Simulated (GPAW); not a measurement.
# GdB6: exchange couplings by hand from total energies

Aim: get Heisenberg couplings of GdB6 from the energies of collinear orders, with pencil and paper, and test them on an order left out of the fit.

Method: PBE with U = 6 eV on Gd f; plane waves with GPAW's PAW setups, scalar-relativistic, in GPAW 26.7.0.

## 1. Set-up

Symmetry: Pm-3m, No. 221, cubic system. The conventional cell has a = 4.112 Å, b = 4.112 Å, c = 4.112 Å, α = 90.00°, β = 90.00°, γ = 90.00°. Nearest to Gd lie 24 B at 3.03 Å. Nearest to B lie 6 B at 1.70 to 2.41 Å and 4 Gd at 3.03 Å. Farther neighbours are not listed.

## 2. The parallel order

All energies count from this run. A Hubbard U of customary size acts on the open shell; it was not fitted to this crystal.

Contents of order1.py:

```python
import json
import numpy as np
from ase import Atoms
from ase.parallel import paropen, parprint
from gpaw import GPAW

atoms = Atoms(['Gd', 'B', 'B', 'B', 'B', 'B', 'B'],
    cell=[[4.112, 0.0, 0.0],
         [0.0, 4.112, 0.0],
         [0.0, 0.0, 4.112]],
    scaled_positions=[[0.0, 0.0, 0.0],
         [0.207, 0.5, 0.5],
         [0.5, 0.207, 0.5],
         [0.793, 0.5, 0.5],
         [0.5, 0.793, 0.5],
         [0.5, 0.5, 0.207],
         [0.5, 0.5, 0.793]],
    pbc=True,
    magmoms=[7.0, 0.0, 0.0, 0.0, 0.0, 0.0, 0.0])
atoms.calc = GPAW(mode={'name': 'pw', 'ecut': 700},
    xc='PBE',
    kpts={'size': (8, 8, 8), 'gamma': True},
    occupations={'name': 'fermi-dirac', 'width': 0.05},
    convergence={'density': 1e-05, 'energy': 1e-05},
    maxiter=200,
    setups={'Gd': ':f,6.0'},
    symmetry={'tolerance': 1e-4},
    txt='order1.txt')
e = atoms.get_potential_energy(force_consistent=True)
res = {'free_energy': e, 'energy_sigma0': atoms.get_potential_energy(), 'fermi_energy': atoms.calc.get_fermi_level()}
res['moments'] = atoms.get_magnetic_moments().tolist()
res['total'] = atoms.get_magnetic_moment()
parprint('site moments (muB):', np.round(res['moments'], 3))
parprint(f"total moment: {res['total']:.3f} muB")
parprint(f'free energy: {e:.6f} eV')
atoms.calc.write('order1.gpw')
with paropen('results.json', 'w') as f:
    json.dump(res, f)
```

Command:

```bash
> OMP_NUM_THREADS=1 mpirun -n 4 gpaw python order1.py > order1.log
```

Output:

```text
site moments (muB): [ 6.944e+00 -2.000e-03 -2.000e-03 -2.000e-03 -2.000e-03 -2.000e-03
 -2.000e-03]
total moment: 7.049 muB
free energy: -56.645136 eV

--- order1.txt ---
Input parameters:
  mode=PW(ecut=700),
  convergence={'density': 1e-05, 'energy': 1e-05},
  kpts=MonkhorstPack(size=(8, 8, 8), gamma=True),
  maxiter=200,
  occupations=Occupations(name='fermi-dirac', width=0.05),
  setups={'Gd': ':f,6.0'},
[...]
|         13 |         2.455 |     1.000 |         8.341 |     1.000 |
[...]
|         22 |        11.558 |     0.000 |        12.829 |     0.000 |
|         23 |        12.082 |     0.000 |        13.548 |     0.000 |
|         24 |        12.082 |     0.000 |        13.548 |     0.000 |
|        ... |               |           |               |           |
|         29 |        15.120 |     0.000 |        15.552 |     0.000 |

No gap
No difference between direct/indirect transitions

[key lines of the parts left out:]
Free energy:     -56.645136
Converged in 17 steps
dipole moment: (-22.936592, -22.936592, -22.936592)  # |e|*Ang
Fermi level: 10.660
```

Elapsed: 36 s, on 4 MPI ranks of Intel Xeon 6975P-C (Granite Rapids), shared host; peak memory 1 GiB.

Spin moment in the augmentation sphere by atom:

| atom | spin moment in the augmentation sphere (μB) |
| --- | --- |
| Gd1 | 6.94 |
| B2 | 0.00 |
| B3 | 0.00 |
| B4 | 0.00 |
| B5 | 0.00 |
| B6 | 0.00 |
| B7 | 0.00 |

Numbers from this step:

| Quantity | Value |
| --- | --- |
| magnetization | 7.049 μB |
| final state | ferromagnetic |

After 17 cycles the largest moment stands at 6.94 μB.

## 3. The orders used for the fit

The other orders were run with the same settings, on meshes that hold the same points. Free energies (smearing 0.05 eV, its entropy term included) are divided by the number of Gd atoms; q is in fractions of the reciprocal vectors of the first run's cell.

```csv
order,atoms,mesh,free energy (eV),eV per Gd,largest moment (μB)
F +,7,8×8×8,-56.6451,-56.6451,6.94
"AF q=(0,1/2,1/2) +-",14,8×4×8,-113.3121,-56.6561,6.96
"AF q=(1/2,1/2,1/2) +-",14,4×8×8,-113.3043,-56.6521,6.96
```

## 4. Counting neighbours

With E = −Σ J e_i·e_j over ordered pairs of unit vectors, turning a neighbour from parallel to opposed costs 2J a Gd atom. So an order lies 2 Σ n J over the parallel one, n being the opposed neighbours in each shell.

```csv
shell,distance (Å),neighbours,"opposed in AF q=(0,1/2,1/2) +-","opposed in AF q=(1/2,1/2,1/2) +-","opposed in AF q=(0,0,1/2) +-"
J1,4.11,6,4,6,2
J2,5.82,12,8,0,8
J3,7.12,8,0,8,8
```

Only J1 and J2 are kept.

## 5. Solving

```
2 × 4 × J1 + 2 × 8 × J2 = -10.93 meV    (AF q=(0,1/2,1/2) +-)
2 × 6 × J1 = -7.00 meV    (AF q=(1/2,1/2,1/2) +-)
J1 = -0.58 meV
J2 = -0.39 meV
```

## 6. The test

The couplings now give the orders that were left out:

```
2 × 2 × (-0.58) + 2 × 8 × (-0.39) = -8.56 meV    (AF q=(0,0,1/2) +-)
```

The runs themselves:

```csv
order,atoms,mesh,free energy (eV),eV per Gd,largest moment (μB),over the parallel order (meV),foretold (meV)
"AF q=(0,0,1/2) +-",14,8×8×4,-113.3050,-56.6525,6.97,-7.34,-8.56
```

## 7. Summary of results

| Item | Value |
| --- | --- |
| J1 (Gd–Gd at 4.11 Å) | -0.58 meV |
| J2 (Gd–Gd at 5.82 Å) | -0.39 meV |
| largest miss on the orders left out | 1.2 meV |

What this shows: The model misses the order left out by 1.2 meV, 11 % of the span of the orders, so it holds only roughly. The first dropped shell that the test feels is J3 at 7.12 Å. The site moments spread by 0.30 % over the orders. In a metal couplings reach far, and the mesh was not tested. The couplings are effective ones: further shells with opposed neighbours are folded into them or show in the miss. No mean-field temperature is given: it needs a model that holds, an unfrustrated order and couplings in all three dimensions. The f shell is half filled, so the spin-only picture is fair.

[Logs and program files are shortened in this print: banners, set-up blocks, solver, clock and traceback lines can be left out without a mark of their own.]

[Logs are printed without paths, hosts, clocks, repeated set-up lines and the standing remarks that a program may print on its own settings, such as how far it seeks lower states.]

[Hosts, paths, dates, database ids (printed as entryN), source tags and the programs' standing remarks are cut or masked in the printed files.]

[Where a cell is said to come from a database of computed structures, the database is the Materials Project.]
